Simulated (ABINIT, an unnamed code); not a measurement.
## TlBr (Fm-3m): bands and cutoff in G0W0 with ABINIT

What does each rung of G0W0 on TlBr (Fm-3m) cost, and what does it buy?

Main program and level: ABINIT 10.8.3; LDA and many-body steps on it, plane waves.

## 1. Starting point

Symmetry: Fm-3m, No. 225, cubic system. Conventional cell: a = 6.684 Å, b = 6.684 Å, c = 6.684 Å, α = 90.00°, β = 90.00°, γ = 90.00°. Tl has 6 Br at 3.34 Å nearest. Br has 6 Tl at 3.34 Å nearest. Farther neighbours and most contacts between anions are not listed.

The cell and positions are those that the Materials Project relaxed with its own functionals (PBE, PBE+U or r2SCAN), kept fixed. This is not the form that TlBr usually takes at ambient conditions. Spin-orbit coupling is left out unless a step names it.

## 2. Empty states on the mesh, 4×4×4 mesh, 240 bands

This step: ABINIT 10.8.3; DFT, LDA, plane waves, norm-conserving pseudopotentials.

The sums over transitions need many empty states on a uniform mesh; this step solves for them.

run.abi

```
acell 3*1.0 Angstrom
rprim 
  0.000000000000 3.342041763500 3.342041763500
  3.342041763500 -0.000000000000 3.342041763500
  3.342041763500 3.342041763500 0.000000000000
ntypat 2
znucl 81 35
natom 2
typat 1 2
xred 
  0.000000000000 0.000000000000 0.000000000000
  0.500000000000 0.500000000000 0.500000000000
pp_dirpath "pseudos"
pseudos "Tl.upf, Br.upf"
ecut 27
ngkpt 4 4 4
nshiftk 1
shiftk 0 0 0
kptopt 1
chksymbreak 0
irdden 1
istwfk *1
nband 240
prtvol 0
optdriver 6
gwr_task "HDIAGO"
paral_kgb 0
occopt 1
indata_prefix "in"
outdata_prefix "out"
tmpdata_prefix "tmp"
```

Launch:

```
$ OMP_NUM_THREADS=1 mpirun -n 4 abinit run.abi > log
```

What it wrote:

```text
.Version 10.8.3 of ABINIT. v10.8.2 released Aug 2026.

 Symmetries : space group Fm -3 m (#225); Bravais cF (face-center cubic)
[... echo of the input left out ...]
== DATASET  1 ==================================================================
-   mpi_nproc: 4, omp_nthreads: 1 (-1 if OMP is not activated)

--- !DatasetInfo
iteration_state: {dtset: 1, }
dimensions: {natom: 2, nkpt: 8, mband: 240, nsppol: 1, nspinor: 1, nspden: 1, mpw: 3389, }
cutoff_energies: {ecut:  27.0, pawecutdg:  -1.0, }
[...]
Direct band gap semiconductor
 Fundamental gap:     1.960 (eV)
   VBM:     0.887 (eV) at k: [ 5.0000E-01,  0.0000E+00,  0.0000E+00]
   CBM:     2.847 (eV) at k: [ 5.0000E-01,  0.0000E+00,  0.0000E+00]
 Direct gap:         1.960 (eV) at k: [ 5.0000E-01,  0.0000E+00,  0.0000E+00]

== END DATASET(S) ==============================================================
================================================================================

 -outvars: echo values of variables after computation  --------
           etotal      0.0000000000E+00
            nband         240
             nkpt           8
          spgroup         225
 [... the other variables as echoed above ...]

 Calculation completed.
```

Elapsed: 95 s, on 4 MPI ranks of Arm Neoverse N1, shared host; peak memory 2.7 GiB.

Numbers from this step:

```yaml
gap: 1.960 eV
k_of_the_valence_top: 0.5, 0, 0
k_of_the_conduction_bottom: 0.5, 0, 0
least_direct_gap: 1.960 eV
k_points_computed: 8
lowest_point_of_the_top_converged_band_above_the_valence_top: 113.2407 eV
```

On this mesh the gap is 1.960 eV.

The density comes from a self-consistent run that is not shown.

## 3. Screening, 4×4×4 mesh, 37 bands, screening to 76.2 eV

The RPA dielectric matrix is built and inverted for each q.

This step: RPA screening on LDA, plane waves, norm-conserving pseudopotentials.

run.abi, as its differences from that of step 2:

```diff
@@ -20,10 +20,11 @@
 chksymbreak 0
-irdden 1
 istwfk *1
-nband 240
-prtvol 0
-optdriver 6
-gwr_task "HDIAGO"
-paral_kgb 0
 occopt 1
+irdwfk 1
+optdriver 3
+nband 37
+ecuteps 2.8
+inclvkb 2
+awtr 1
+symchi 1
 indata_prefix "in"
```

What it wrote:

```text
.Version 10.8.3 of ABINIT. v10.8.2 released Aug 2026.

 Symmetries : space group Fm -3 m (#225); Bravais cF (face-center cubic)
[... echo of the input left out ...]
== DATASET  1 ==================================================================
-   mpi_nproc: 4, omp_nthreads: 1 (-1 if OMP is not activated)

--- !DatasetInfo
iteration_state: {dtset: 1, }
dimensions: {natom: 2, nkpt: 8, mband: 37, nsppol: 1, nspinor: 1, nspden: 1, mpw: 3389, }
cutoff_energies: {ecut:  27.0, pawecutdg:  -1.0, }
electrons: {nelect:   2.00000000E+01, charge:   0.00000000E+00, occopt:   1.00000000E+00, tsmear:   1.00000000E-02, }

 SCREENING: Calculation of the susceptibility and dielectric matrices

 Based on a program developped by R.W. Godby, V. Olevano, G. Onida, and L. Reining.
 Incorporated in ABINIT by V. Olevano, G.-M. Rignanese, and M. Torrent.
.Using double precision arithmetic ; gwpc =  8

[... cell and pseudopotentials left out ...]
--------------------------------------------------------------------------------

 ==== K-mesh for the wavefunctions ====
 Number of points in the irreducible wedge :     8
[... list of points left out ...]
 Together with 48 symmetry operations and time-reversal symmetry
 yields    64 points in the full Brillouin Zone.

 ==== Q-mesh for the screening function ====
 Number of points in the irreducible wedge :     8
[... list of points left out ...]
 Together with 48 symmetry operations and time-reversal symmetry
 yields    64 points in the full Brillouin Zone.

 setmesh: FFT mesh size selected  =    27x   27x   27
          total number of points  =        19683

 vcoul_init : cutoff-mode = AUXILIARY_FUNCTION
 q-points for optical limit:   1
     1)      0.000010    0.000020    0.000030

- screening: taking advantage of time-reversal symmetry
- Maximum band index for partially occupied states nbvw = 10
- Remaining bands to be divided among processors   nbcw = 27
- Number of bands treated by each node ~6

 Number of electrons calculated from density =   20.0000; Expected =   20.0000
 average of density, n =  0.039698
 r_s =    1.8185
 omega_plasma =   19.2194 [eV]

 calculating chi0 at frequencies [eV] :
  1    0.000000E+00    0.000000E+00
  2    0.000000E+00    1.921939E+01

--------------------------------------------------------------------------------
  q-point number  1        q = ( 0.000000, 0.000000, 0.000000) [r.l.u.]
--------------------------------------------------------------------------------
[... chi0 elements left out ...]
 For q-point:  0.000010 0.000020 0.000030
  dielectric constant =   5.1586
  dielectric constant without local fields =   6.2028

  Average fulfillment of the sum rule on Im[epsilon] for q-point    1 :     44.11  [%]
[... wings left out ...]
  q-point number  2        q = ( 0.250000, 0.000000, 0.000000) [r.l.u.]
--------------------------------------------------------------------------------
[... chi0 elements left out ...]
  Average fulfillment of the sum rule on Im[epsilon] for q-point    2 :     70.96  [%]

 [... 6 further q-points ...]
```

The job ended after 13 s (4 MPI ranks; peak memory 0.54 GiB).

This step gave:

```
ε∞ with local fields, on this mesh, along the program's q direction : 5.159
the same without local fields                                       : 6.203
plasma frequency                                                    : 19.22 eV
plane waves in the screening matrix                                 : 113
```

Local fields lower ε∞ by 17 %.

## 4. 37 bands, 76.2 eV

The self-energy is evaluated for the states that the input lists, and the levels follow from it, in one-shot runs by the linearised quasiparticle equation.

This step: G0W0 on LDA, plane waves, norm-conserving pseudopotentials.

run.abi, as its differences from that of step 3:

```diff
@@ -23,8 +23,17 @@
 irdwfk 1
-optdriver 3
+optdriver 4
 nband 37
+gwcalctyp 0
+ecutsigx 27
+symsigma 1
+nkptgw 2
+kptgw 
+  0.5000000000 0.0000000000 0.0000000000
+  0.0000000000 0.0000000000 0.0000000000
+bdgw 
+  8 13
+  8 13
 ecuteps 2.8
-inclvkb 2
-awtr 1
-symchi 1
+irdscr 1
+ppmodel 1
 indata_prefix "in"
```

What it wrote:

```text
.Version 10.8.3 of ABINIT. v10.8.2 released Aug 2026.

 Symmetries : space group Fm -3 m (#225); Bravais cF (face-center cubic)
[... echo of the input left out ...]
== DATASET  1 ==================================================================
-   mpi_nproc: 4, omp_nthreads: 1 (-1 if OMP is not activated)

--- !DatasetInfo
iteration_state: {dtset: 1, }
dimensions: {natom: 2, nkpt: 8, mband: 37, nsppol: 1, nspinor: 1, nspden: 1, mpw: 3389, }
cutoff_energies: {ecut:  27.0, pawecutdg:  -1.0, }
electrons: {nelect:   2.00000000E+01, charge:   0.00000000E+00, occopt:   1.00000000E+00, tsmear:   1.00000000E-02, }

 SIGMA: Calculation of the GW corrections

 Based on a program developped by R.W. Godby, V. Olevano, G. Onida, and L. Reining.
 Incorporated in ABINIT by V. Olevano, G.-M. Rignanese, and M. Torrent.
.Using double precision arithmetic ; gwpc =  8

[... cell and pseudopotentials left out ...]
--------------------------------------------------------------------------------

 ==== K-mesh for the wavefunctions ====
 Number of points in the irreducible wedge :     8
[... list of points left out ...]
 Together with 48 symmetry operations and time-reversal symmetry
 yields    64 points in the full Brillouin Zone.

 ==== Q-mesh for screening function ====
 Number of points in the irreducible wedge :     8
[... list of points left out ...]
 Together with 48 symmetry operations and time-reversal symmetry
 yields    64 points in the full Brillouin Zone.

 vcoul_init : cutoff-mode = AUXILIARY_FUNCTION
 q-points for optical limit:   1
     1)      0.000010    0.000020    0.000030
 setmesh: FFT mesh size selected  =    45x   45x   45
          total number of points  =        91125

 Number of electrons calculated from density =   20.0000; Expected =   20.0000
 average of density, n =  0.039698
 r_s =    1.8185
 omega_plasma =   19.2194 [eV]

 === KS Band Gaps ===
  >>>> For spin  1
   Minimum direct gap =   1.9599 [eV], located at k-point      :   0.5000  0.0000  0.0000
   Fundamental gap    =   1.9599 [eV], Top of valence bands at :   0.5000  0.0000  0.0000
                                       Bottom of conduction at :   0.5000  0.0000  0.0000
 SIGMA fundamental parameters:
 PLASMON POLE MODEL  1
 number of plane-waves for SigmaX                 3383
 number of plane-waves for SigmaC and W            113
 number of plane-waves for wavefunctions          3383
 number of bands                                    37
 number of independent spin polarizations            1
 number of spinorial components                      1
 number of k-points in IBZ                           8
 number of q-points in IBZ                           8
 number of symmetry operations                      48
 number of k-points in BZ                           64
 number of q-points in BZ                           64
 number of frequencies for dSigma/dE                 9
 frequency step for dSigma/dE [eV]                0.25
 number of omega for Sigma on real axis              0
 max omega for Sigma on real axis  [eV]           0.00
 zcut for avoiding poles [eV]                     0.10

 EPSILON^-1 parameters (SCR file):
 dimension of the eps^-1 matrix on file            113
 dimension of the eps^-1 matrix used               113
 number of plane-waves for wavefunctions          3383
 number of bands                                    37
 number of q-points in IBZ                           8
 number of frequencies                               2
 number of real frequencies                          1
 number of imag frequencies                          1

 matrix elements of self-energy operator (all in [eV])

 Perturbative Calculation

--- !SelfEnergy_ee
iteration_state: {dtset: 1, }
kpoint     : [   0.500,    0.000,    0.000, ]
spin       : 1
KS_gap     :    1.960
QP_gap     :    3.046
Delta_QP_KS:    1.086
data: !SigmaeeData |
     Band     E0 <VxcDFT>   SigX SigC(E0)      Z dSigC/dE  Sig(E)    E-E0       E
        8  -0.517 -12.650 -16.233   3.073   0.776  -0.288 -13.046  -0.397  -0.913
        9  -0.517 -12.650 -16.233   3.073   0.776  -0.288 -13.046  -0.397  -0.913
       10   0.887 -13.283 -15.695   1.982   0.796  -0.256 -13.626  -0.342   0.544
       11   2.847  -8.207  -4.925  -2.382   0.826  -0.210  -7.463   0.744   3.591
       12   4.904  -9.237  -5.683  -2.404   0.821  -0.219  -8.293   0.944   5.847
       13   4.904  -9.237  -5.683  -2.404   0.821  -0.219  -8.293   0.944   5.847

--- !SelfEnergy_ee
iteration_state: {dtset: 1, }
kpoint     : [   0.000,    0.000,    0.000, ]
spin       : 1
KS_gap     :    7.607
QP_gap     :    9.145
Delta_QP_KS:    1.538
data: !SigmaeeData |
     Band     E0 <VxcDFT>   SigX SigC(E0)      Z dSigC/dE  Sig(E)    E-E0       E
[...]
11   6.931 -10.130  -6.056  -2.756   0.799  -0.251  -9.076   1.054   7.985
       12   6.931 -10.130  -6.056  -2.756   0.799  -0.251  -9.076   1.054   7.985
       13   6.931 -10.130  -6.056  -2.756   0.799  -0.251  -9.076   1.054   7.985

== END DATASET(S) ==============================================================
================================================================================

 -outvars: echo values of variables after computation  --------
           etotal      0.0000000000E+00
            nband          37
             nkpt           8
          spgroup         225
 [... the other variables as echoed above ...]

 Calculation completed.
```

Wall time 6.6 s (4 MPI ranks); peak memory 0.51 GiB; 26 s of CPU time.

This step gave:

```
G0W0 gap on the points computed              : 3.047 eV
starting gap on the mesh                     : 1.960 eV
k of the valence top                         : 0.5, 0, 0
k of the conduction bottom                   : 0.5, 0, 0
Z at the valence top                         : 0.796
Z at the conduction bottom                   : 0.826
least direct G0W0 gap on the computed points : 3.047 eV
```

The gap on the mesh goes from 1.96 eV to 3.05 eV, a correction of +1.09 eV.

## 5. Screening, 4×4×4 mesh, 100 bands, screening to 141.5 eV

This step: RPA screening on LDA, plane waves, norm-conserving pseudopotentials.

run.abi, as its differences from that of step 4:

```diff
@@ -23,17 +23,8 @@
 irdwfk 1
-optdriver 4
-nband 37
-gwcalctyp 0
-ecutsigx 27
-symsigma 1
-nkptgw 2
-kptgw 
-  0.5000000000 0.0000000000 0.0000000000
-  0.0000000000 0.0000000000 0.0000000000
-bdgw 
-  8 13
-  8 13
-ecuteps 2.8
-irdscr 1
-ppmodel 1
+optdriver 3
+nband 100
+ecuteps 5.2
+inclvkb 2
+awtr 1
+symchi 1
 indata_prefix "in"
```

What it wrote:

```text
.Version 10.8.3 of ABINIT. v10.8.2 released Aug 2026.

 Symmetries : space group Fm -3 m (#225); Bravais cF (face-center cubic)
[... echo of the input left out ...]
== DATASET  1 ==================================================================
-   mpi_nproc: 4, omp_nthreads: 1 (-1 if OMP is not activated)

--- !DatasetInfo
iteration_state: {dtset: 1, }
dimensions: {natom: 2, nkpt: 8, mband: 100, nsppol: 1, nspinor: 1, nspden: 1, mpw: 3389, }
cutoff_energies: {ecut:  27.0, pawecutdg:  -1.0, }
electrons: {nelect:   2.00000000E+01, charge:   0.00000000E+00, occopt:   1.00000000E+00, tsmear:   1.00000000E-02, }

 SCREENING: Calculation of the susceptibility and dielectric matrices

 Based on a program developped by R.W. Godby, V. Olevano, G. Onida, and L. Reining.
 Incorporated in ABINIT by V. Olevano, G.-M. Rignanese, and M. Torrent.
.Using double precision arithmetic ; gwpc =  8

[... cell and pseudopotentials left out ...]
--------------------------------------------------------------------------------

 ==== K-mesh for the wavefunctions ====
 Number of points in the irreducible wedge :     8
[... list of points left out ...]
 Together with 48 symmetry operations and time-reversal symmetry
 yields    64 points in the full Brillouin Zone.

 ==== Q-mesh for the screening function ====
 Number of points in the irreducible wedge :     8
[... list of points left out ...]
 Together with 48 symmetry operations and time-reversal symmetry
 yields    64 points in the full Brillouin Zone.

 setmesh: FFT mesh size selected  =    30x   30x   30
          total number of points  =        27000

 vcoul_init : cutoff-mode = AUXILIARY_FUNCTION
 q-points for optical limit:   1
     1)      0.000010    0.000020    0.000030

- screening: taking advantage of time-reversal symmetry
- Maximum band index for partially occupied states nbvw = 10
- Remaining bands to be divided among processors   nbcw = 90
- Number of bands treated by each node ~22

 Number of electrons calculated from density =   20.0000; Expected =   20.0000
 average of density, n =  0.039698
 r_s =    1.8185
 omega_plasma =   19.2194 [eV]

 calculating chi0 at frequencies [eV] :
  1    0.000000E+00    0.000000E+00
  2    0.000000E+00    1.921939E+01

--------------------------------------------------------------------------------
  q-point number  1        q = ( 0.000000, 0.000000, 0.000000) [r.l.u.]
--------------------------------------------------------------------------------
[... chi0 elements left out ...]
 For q-point:  0.000010 0.000020 0.000030
  dielectric constant =   5.1709
  dielectric constant without local fields =   6.2737

  Average fulfillment of the sum rule on Im[epsilon] for q-point    1 :     87.34  [%]
[... wings left out ...]
  q-point number  2        q = ( 0.250000, 0.000000, 0.000000) [r.l.u.]
--------------------------------------------------------------------------------
[... chi0 elements left out ...]
  Average fulfillment of the sum rule on Im[epsilon] for q-point    2 :    114.53  [%]

 [... 6 further q-points ...]
```

Wall time 52 s (4 MPI ranks); peak memory 0.86 GiB; 3.5 min of CPU time.

Numbers from this step:

```
ε∞ with local fields, on this mesh, along the program's q direction : 5.171
the same without local fields                                       : 6.274
plasma frequency                                                    : 19.22 eV
plane waves in the screening matrix                                 : 283
```

(Part 1 of 2 ends here.)

[Paths, hosts, dates, memory and timing lines, banners, echoed tables and standing remarks are left out of the program output.]

[Logs are printed without paths, hosts, clocks, repeated set-up lines and the standing remarks that a program may print on its own settings, such as how far it seeks lower states.]

[Runs of the session that timed out or met a known fault of the program may be left out.]

[Hosts, paths, dates, database ids (printed as entryN), source tags and the programs' standing remarks are cut or masked in the printed files.]

[G0W0 gaps are taken among the corrected bands and points alone; a level outside them can change the order at an edge.]

[Where the unnamed code stands beside ABINIT at settings called matched, ABINIT's density can come from a denser mesh and the files from another edition; pairs whose starting gaps differed by over 0.03 eV were left out, so agreement reads better than it is.]
